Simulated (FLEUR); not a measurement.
# Magnetic state of CaRhO3 from several starts

Aim: find out whether CaRhO3 carries moments, and which collinear order costs least.

Main program and level: FLEUR MaX-R8.1; PBE with U = 2 eV on Rh d; all-electron FLAPW, Dirac cores, scalar-relativistic bands.

## Step 1: Set-up

Symmetry: Cmcm, No. 63, orthorhombic system. Conventional cell: a = 3.113 Å, b = 9.802 Å, c = 7.298 Å, α = 90.00°, β = 90.00°, γ = 90.00°. Nearest to Ca lie 8 O at 2.31 to 2.51 Å. Nearest to Rh lie 6 O at 1.97 to 2.03 Å. Nearest to O lie 2 Rh at 1.97 Å and 2 Ca at 2.31 Å. Nearest to O lie 2 Rh at 2.03 Å and 3 Ca at 2.44 to 2.51 Å. Farther neighbours and most contacts between anions are not listed.

Coordinates:

```
Ca Rh O
1.0
     1.55657   -4.90096    0.00000
     1.55657    4.90096    0.00000
     0.00000    0.00000    7.29759
Ca Rh O
2 2 6
Direct
  0.74984 0.25016 0.25000
  0.25016 0.74984 0.75000
  0.00000 0.00000 0.50000
  0.00000 0.00000 0.00000
  0.07551 0.92449 0.25000
  0.92449 0.07551 0.75000
  0.37341 0.62659 0.44780
  0.62659 0.37341 0.55220
  0.37341 0.62659 0.05220
  0.62659 0.37341 0.94780
```

The cell comes from a database of computed structures and need not be the stable phase.

## Step 2: Start 1: ferro ++

The parallel start is the test of whether parallel moments hold. The U counters the self-interaction that shrinks the moments of a localised shell.

inpgen writes inp.xml from crystal.txt; cutoffs, mixing, functional, smearing and local orbitals are then set in the file. The k list default-1 (kpts.xml, not shown) is a Γ-centred 8×8×4 mesh; where the ranks do not divide the number of points, some are split in two of half the weight.

The input, inp.xml:

```
<?xml version="1.0" encoding="UTF-8" standalone="no"?>
<fleurInput fleurInputVersion="0.39">
   <comment>
      CaRhO3
   </comment>
   <calculationSetup>
      <cutoffs Kmax="4.4" Gmax="13.2" GmaxXC="13.2" numbands="0"/>
      <scfLoop itmax="120" minDistance="0.0001" maxIterBroyd="15" imix="Anderson" alpha="0.05" precondParam="0.0" spinf="2.0" sdNocoIR="T"/>
      <coreElectrons ctail="T" frcor="F" kcrel="0" coretail_lmax="0"/>
      <xcFunctional name="pbe" relativisticCorrections="F"/>
      <magnetism jspins="2"/>
      <soc l_soc="F" theta="0.0" phi="0.0" spav="F"/>
      <expertModes spex="0" secvar="F"/>
      <geometryOptimization l_f="F" forcealpha="1.0" forcemix="BFGS" epsdisp="0.00001" epsforce="0.00001"/>
      <ldaU l_linMix="F" mixParam="0.05" spinf="1.0"/>
   </calculationSetup>
   <cell>
      <bzIntegration valenceElectrons="86.0" mode="hist" fermiSmearingEnergy="0.00183747">
         <kPointListSelection listName="default-1"/>
         <xi:include xmlns:xi="http://www.w3.org/2001/XInclude" href="kpts.xml"> </xi:include>
      </bzIntegration>
      <xi:include xmlns:xi="http://www.w3.org/2001/XInclude" href="sym.xml"> </xi:include>
      <bulkLattice scale="1.0">
         <bravaisMatrix>
            <row-1>    2.9414927139863130    -9.2614739162142943     0.0000000000000000</row-1>
            <row-2>    2.9414927139863130     9.2614739162142943     0.0000000000000000</row-2>
            <row-3>    0.0000000000000000     0.0000000000000000    13.7904390620822781</row-3>
         </bravaisMatrix>
      </bulkLattice>
   </cell>
   <atomSpecies>
      <species name="Calcium (Ca)" element="Ca" atomicNumber="20">
         <mtSphere radius="2.8" gridPoints="925" logIncrement="0.013"/>
         <atomicCutoffs lmax="10" lnonsphr="8"/>
         <electronConfig flipSpins="F">
            <coreConfig>(1s1/2) (2s1/2) (2p1/2) (2p3/2)</coreConfig>
            <valenceConfig>(3s1/2) (3p1/2) (3p3/2) (4s1/2)</valenceConfig>
         </electronConfig>
         <energyParameters s="4" p="4" d="3" f="4"/>
         <lo type="SCLO" l="0" n="3" eDeriv="0"/>
         <lo type="SCLO" l="1" n="3" eDeriv="0"/>
      </species>
      <species name="Rhodium (R1.002" element="Rh" atomicNumber="45">
         <mtSphere radius="2.32" gridPoints="767" logIncrement="0.017"/>
         <atomicCutoffs lmax="8" lnonsphr="6"/>
         <electronConfig flipSpins="F">
            <coreConfig>(1s1/2) (2s1/2) (2p1/2) (2p3/2) (3s1/2) (3p1/2) (3p3/2) (4s1/2) (3d3/2) (3d5/2)</coreConfig>
            <valenceConfig>(4p1/2) (4p3/2) (5s1/2) (4d3/2) (4d5/2)</valenceConfig>
            <stateOccupation state="(5s1/2)" spinUp="0.5" spinDown="0.5"/>
            <stateOccupation state="(4d3/2)" spinUp="1.6" spinDown="1.6"/>
            <stateOccupation state="(4d5/2)" spinUp="2.901" spinDown="1.899"/>
         </electronConfig>
         <energyParameters s="5" p="5" d="4" f="4"/>
         <ldaU l="2" U="2.0" J="0.0" l_amf="F"/>
         <lo type="SCLO" l="1" n="4" eDeriv="0"/>
      </species>
      <species name="Oxygen (O)" element="O" atomicNumber="8">
         <mtSphere radius="1.31" gridPoints="433" logIncrement="0.024"/>
         <atomicCutoffs lmax="6" lnonsphr="4"/>
         <electronConfig flipSpins="F">
            <coreConfig>(1s1/2)</coreConfig>
            <valenceConfig>(2s1/2) (2p1/2) (2p3/2)</valenceConfig>
            <stateOccupation state="(2p1/2)" spinUp="0.666667" spinDown="0.666667"/>
            <stateOccupation state="(2p3/2)" spinUp="1.333333" spinDown="1.333333"/>
         </electronConfig>
         <energyParameters s="2" p="2" d="3" f="4"/>
      </species>
   </atomSpecies>
   <atomGroups>
      <atomGroup species="Calcium (Ca)">
         <relPos label="                   1">-.2501629700 .2501629700 1.000/4.000</relPos>
         <relPos label="                   2">.2501629700 -.2501629700 -1.000/4.000</relPos>
         <force calculate="T" relaxXYZ="TTT"/>
      </atomGroup>
      <atomGroup species="Rhodium (R1.002">
         <relPos label="                   3">.0000000000 .0000000000 1.000/2.000</relPos>
         <relPos label="                   4">.0000000000 .0000000000 .0000000000</relPos>
         <force calculate="T" relaxXYZ="TTT"/>
      </atomGroup>
      <atomGroup species="Oxygen (O)">
         <relPos label="                   5">.0755089500 -.0755089500 1.000/4.000</relPos>
         <relPos label="                   6">-.0755089500 .0755089500 -1.000/4.000</relPos>
         <force calculate="T" relaxXYZ="TTT"/>
      </atomGroup>
      <atomGroup species="Oxygen (O)">
         <relPos label="                   7">.3734113300 -.3734113300 .4478044100</relPos>
         <relPos label="                   8">-.3734113300 .3734113300 -.4478044100</relPos>
         <relPos label="                   9">.3734113300 -.3734113300 .0521955900</relPos>
         <relPos label="                  10">-.3734113300 .3734113300 -.0521955900</relPos>
         <force calculate="T" relaxXYZ="TTT"/>
      </atomGroup>
   </atomGroups>
   <output dos="F" band="F" slice="F">
      <bandDOS minEnergy="-.5*Htr" maxEnergy="0.5*Htr" sigma="0.015" storeEVData="T"/>
      <plotting iplot="0" polar="F">
         <plot TwoD="T" vec1="  1.0  0.0  0.0" vec2="  0.0  1.0  0.0" vec3="  0.0  0.0  1.0" zero="  0.0  0.0  0.0" file="plot"/>
      </plotting>
      <moessbauerParams electricFieldGradient="F" isomerShift="F" coreHyperfine="F" valenceHyperfine="F"/>
   </output>
</fleurInput>
```

The input, crystal.txt:

```
CaRhO3
&input film=F cartesian=F /
1.55657091030  -4.90096093590  0.00000000000
1.55657091030  4.90096093590  0.00000000000
0.00000000000  0.00000000000  7.29758608010
1.8897261246
1.0 1.0 1.0

10
20 0.74983703000  0.25016297000  0.25000000000
20 0.25016297000  0.74983703000  0.75000000000
45 0.00000000000  0.00000000000  0.50000000000 : 1.002
45 0.00000000000  0.00000000000  0.00000000000 : 1.002
8 0.07550895000  0.92449105000  0.25000000000
8 0.92449105000  0.07550895000  0.75000000000
8 0.37341133000  0.62658867000  0.44780441000
8 0.62658867000  0.37341133000  0.55219559000
8 0.37341133000  0.62658867000  0.05219559000
8 0.62658867000  0.37341133000  0.94780441000

&kpt div1=8 div2=8 div3=4 gamma=T /
```

Run with:

```
OMP_NUM_THREADS=1 inpgen -f crystal.txt > inpgen.log  # inp.xml is then edited as shown
OMP_NUM_THREADS=1 mpirun -n 4 fleur_MPI > fleur.log
```

Output:

```text
Welcome to FLEUR        (www.flapw.de)
      MaX-Release 8.1          (www.max-centre.eu)

 ========== k-point set info ==========
 Selected k-point list: default-1
 k-point list type: mesh
 0 x 0 x 0
 Number of k points: 64

 ------------Calculation Setup---------------------------
 Number of MPI-tasks      :            4
 Number of PE/node        :            4
 Number of OMP-threads    :            1
 k-points in parallel     :            4
 pe's per k-point         :            1
 No of k-point loops      :           16
 Eigenvalue solver        :       lapack
 Number of basis functions:         1154
 Approximate size of matrices (H+S) per k-point:         0.020 GB
 --------------------------------------------------------
 no density matrix found ... skipping LDA+U
 Reset of history
 Iteration:     1   Distance:      36.11925980 me/bohr^3
 Iteration:     2   Distance:      30.54955054 me/bohr^3
 Iteration:     3   Distance:      25.38495441 me/bohr^3
 Iteration:     4   Distance:      14.67218955 me/bohr^3
 Iteration:     5   Distance:      16.43209665 me/bohr^3
 Iteration:     6   Distance:       5.36157514 me/bohr^3
 Iteration:     7   Distance:       4.80966458 me/bohr^3
 Iteration:     8   Distance:       2.40564993 me/bohr^3
 Iteration:     9   Distance:       1.97102478 me/bohr^3
 Iteration:    10   Distance:       0.89184511 me/bohr^3
 Iteration:    11   Distance:       0.82378175 me/bohr^3
 Iteration:    12   Distance:       0.50806927 me/bohr^3
 Iteration:    13   Distance:       0.48159594 me/bohr^3
 Iteration:    14   Distance:       0.18003604 me/bohr^3
 Iteration:    15   Distance:       0.11774491 me/bohr^3
 Iteration:    16   Distance:       0.08458981 me/bohr^3
 Iteration:    17   Distance:       0.07970217 me/bohr^3
 Iteration:    18   Distance:       0.06021189 me/bohr^3
 Iteration:    19   Distance:       0.04293665 me/bohr^3
 Iteration:    20   Distance:       0.01310320 me/bohr^3
 Iteration:    21   Distance:       0.01275223 me/bohr^3
 Iteration:    22   Distance:       0.00726336 me/bohr^3
 Iteration:    23   Distance:       0.00280698 me/bohr^3
 Iteration:    24   Distance:       0.00280137 me/bohr^3
 Iteration:    25   Distance:       0.00082190 me/bohr^3
 Iteration:    26   Distance:       0.00076094 me/bohr^3
 Iteration:    27   Distance:       0.00032609 me/bohr^3
 Iteration:    28   Distance:       0.00011306 me/bohr^3
 Iteration:    29   Distance:       0.00011980 me/bohr^3
 Iteration:    30   Distance:       0.00005045 me/bohr^3

 ********************************************************************
 Run finished successfully
 Stop message:
   all done
 ********************************************************************

--- out.xml (last complete iteration) ---
<iteration numberForCurrentRun="   30" overallNumber="   30">
         [... left out ...]
         <bandgap value="0.0000844440" units="eV"/>
         <sumValenceSingleParticleEnergies value="-7.4445708523" units="Htr"/>
         <FermiEnergy value="0.4807949704" units="Htr"/>
         <valenceDensity>
            <mtCharges spin="1">
               <mtCharge atomType="1" total="4.4952801" s="1.0757180" p="3.0817143" d="0.2544692" f="0.0547951"/>
               <mtCharge atomType="2" total="6.9179196" s="0.1418599" p="3.1589137" d="3.5296646" f="0.0667635"/>
               <mtCharge atomType="3" total="2.1394410" s="0.6508811" p="1.4848770" d="0.0031783" f="0.0004229"/>
               <mtCharge atomType="4" total="2.1005516" s="0.6514491" p="1.4463198" d="0.0024132" f="0.0003137"/>
            </mtCharges>
            <mtCharges spin="2">
               <mtCharge atomType="1" total="4.4761159" s="1.0695971" p="3.0755811" d="0.2516400" f="0.0529491"/>
               <mtCharge atomType="2" total="6.3461060" s="0.1407579" p="3.1585291" d="2.9610631" f="0.0655450"/>
               <mtCharge atomType="3" total="2.0038287" s="0.6479323" p="1.3525260" d="0.0029263" f="0.0003755"/>
               <mtCharge atomType="4" total="2.0180300" s="0.6492616" p="1.3660854" d="0.0023325" f="0.0003003"/>
            </mtCharges>
            <spinDependentCharge spin="1" total="43.9998034" interstitial="8.4923155" mtSpheres="35.5074879"/>
            <spinDependentCharge spin="2" total="42.0001966" interstitial="8.2759755" mtSpheres="33.7242212"/>
            <totalCharge value="86.0000000000"/>
         </valenceDensity>
         [... left out ...]
         <allElectronCharges>
            <spinDependentCharge spin="1" total="89.9998034" interstitial="8.4961743" mtSpheres="81.5036291"/>
            <spinDependentCharge spin="2" total="88.0001966" interstitial="8.2798742" mtSpheres="79.7203224"/>
            <totalCharge value="177.9999999534"/>
         </allElectronCharges>
         <magneticMomentsInMTSpheres units="muBohr">
            <globalMagMoment atomType="1" vec="0.00000   0.00000   0.01916"/>
            <localMagMoment atomType="1" vec="0.00000   0.00000   0.01916"/>
            <globalMagMoment atomType="2" vec="0.00000   0.00000   0.57183"/>
            <localMagMoment atomType="2" vec="0.00000   0.00000   0.57183"/>
            <globalMagMoment atomType="3" vec="0.00000   0.00000   0.13561"/>
            <localMagMoment atomType="3" vec="0.00000   0.00000   0.13561"/>
            <globalMagMoment atomType="4" vec="0.00000   0.00000   0.08252"/>
            <localMagMoment atomType="4" vec="0.00000   0.00000   0.08252"/>
         </magneticMomentsInMTSpheres>
         <moessbauerParams unitsHFF="kG" unitsIS="e/bohr^3" unitsEFG="Htr/bohr^2">
         </moessbauerParams>
         <totalEnergy value="   -11382.8158661388" units="Htr">
            <sumOfEigenvalues value="    -6691.9526391810">
               <coreElectrons value="-6684.5080683288"/>
               <valenceElectrons value="-7.4445708523"/>
            </sumOfEigenvalues>
            <densityCoulombPotentialIntegral value="-17967.9141888966"/>
            <densityEffectivePotentialIntegral value="-18490.0003890758"/>
            <chargeDenXCDenIntegral value="-401.5517197823"/>
            <FockExchangeEnergyValence value="0.0000000000"/>
            <FockExchangeEnergyCore value="0.0000000000"/>
            <atomTypeDependentContributions atomType="1">
               <electronNucleiInteractionDifferentMTs value="1614.2021719690"/>
               <MadelungTerm value="-18.0693005880"/>
            </atomTypeDependentContributions>
            <atomTypeDependentContributions atomType="2">
               <electronNucleiInteractionDifferentMTs value="11558.0314763410"/>
               <MadelungTerm value="-52.8764106005"/>
            </atomTypeDependentContributions>
            <atomTypeDependentContributions atomType="3">
               <electronNucleiInteractionDifferentMTs value="170.5353437516"/>
               <MadelungTerm value="-13.6288846018"/>
            </atomTypeDependentContributions>
            <atomTypeDependentContributions atomType="4">
               <electronNucleiInteractionDifferentMTs value="340.5816741016"/>
               <MadelungTerm value="-27.7740820249"/>
            </atomTypeDependentContributions>
            <dftUCorrection value="-0.3445421754"/>
            <tkbTimesEntropy value="0.0010502018"/>
            <freeEnergy value="-11382.8169163406"/>
            <extrapolationTo0K value="-11382.8163912397"/>
         </totalEnergy>
         <ldaUDensityMatrix>
            <densityMatrixFor spin="1" atomType="2" uIndex="1" l="2" U="2.00000000" J="0.00000000">
               (+0.66668,+0.00000) (+0.00000,+0.05848) (+0.04005,+0.00000) (+0.00000,-0.08570) (+0.20399,+0.00000)
               (+0.00000,-0.05848) (+0.81504,+0.00000) (+0.00000,-0.13315) (-0.04773,+0.00000) (+0.00000,+0.08570)
               (+0.04005,+0.00000) (+0.00000,+0.13315) (+0.56621,+0.00000) (+0.00000,+0.13315) (+0.04005,+0.00000)
               (+0.00000,+0.08570) (-0.04773,+0.00000) (+0.00000,-0.13315) (+0.81504,+0.00000) (+0.00000,-0.05848)
               (+0.20399,+0.00000) (+0.00000,-0.08570) (+0.04005,+0.00000) (+0.00000,+0.05848) (+0.66668,+0.00000)
            </densityMatrixFor>
            <densityMatrixFor spin="2" atomType="2" uIndex="1" l="2" U="2.00000000" J="0.00000000">
               (+0.62636,+0.00000) (+0.00000,-0.01797) (+0.02352,+0.00000) (+0.00000,-0.03281) (+0.22646,+0.00000)
               (+0.00000,+0.01797) (+0.59030,+0.00000) (+0.00000,-0.10492) (+0.11611,+0.00000) (+0.00000,+0.03281)
               (+0.02352,+0.00000) (+0.00000,+0.10492) (+0.52773,+0.00000) (+0.00000,+0.10492) (+0.02352,+0.00000)
               (+0.00000,+0.03281) (+0.11611,+0.00000) (+0.00000,-0.10492) (+0.59030,+0.00000) (+0.00000,+0.01797)
               (+0.22646,+0.00000) (+0.00000,-0.03281) (+0.02352,+0.00000) (+0.00000,-0.01797) (+0.62636,+0.00000)
            </densityMatrixFor>
         </ldaUDensityMatrix>
         <ldaUDensityMatrixConvergence>
            <distance spin="1" distance="0.000002"/>
            <distance spin="2" distance="0.000012"/>
         </ldaUDensityMatrixConvergence>
         <densityConvergence units="me/bohr^3">
            <chargeDensity spin="1" distance="0.0000153675"/>
            <chargeDensity spin="2" distance="0.0000465388"/>
            <overallChargeDensity distance="0.0000475276"/>
            <spinDensity distance="0.0000504496"/>
         </densityConvergence>
      </iteration>
```

The job ended after 7.1 min (4 MPI ranks of Intel Xeon 6975P-C (Granite Rapids), shared host; peak memory 0.7 GiB; 28 min of CPU time).

Spin moment in the muffin-tin sphere by atom:

| atom | spin moment in the muffin-tin sphere (μB) |
| --- | --- |
| Ca1 | 0.019 |
| Ca2 | 0.019 |
| Rh3 | 0.572 |
| Rh4 | 0.572 |
| O5 | 0.136 |
| O6 | 0.136 |
| O7 | 0.083 |
| O8 | 0.083 |
| O9 | 0.083 |
| O10 | 0.083 |

Numbers from this step:

```yaml
free_energy: -309742.2277 eV
program_s_band_gap_on_this_mesh_in_a_metal_only_a_level_spacing: 8.44e-5 eV
magnetization: 2.000 μB
final_state: ferromagnetic
```

After 30 cycles the largest moment stands at 0.572 μB.

[end of part 1 of 2]

[Logs and program files are shortened in this print: banners, set-up blocks, solver, clock and traceback lines can be left out without a mark of their own.]

[Logs are printed without paths, hosts, clocks, repeated set-up lines and the standing remarks that a program may print on its own settings, such as how far it seeks lower states.]

[Hosts, paths, dates, database ids (printed as entryN), source tags and the programs' standing remarks are cut or masked in the printed files.]

[Where a cell is said to come from a database of computed structures, the database is the Materials Project.]
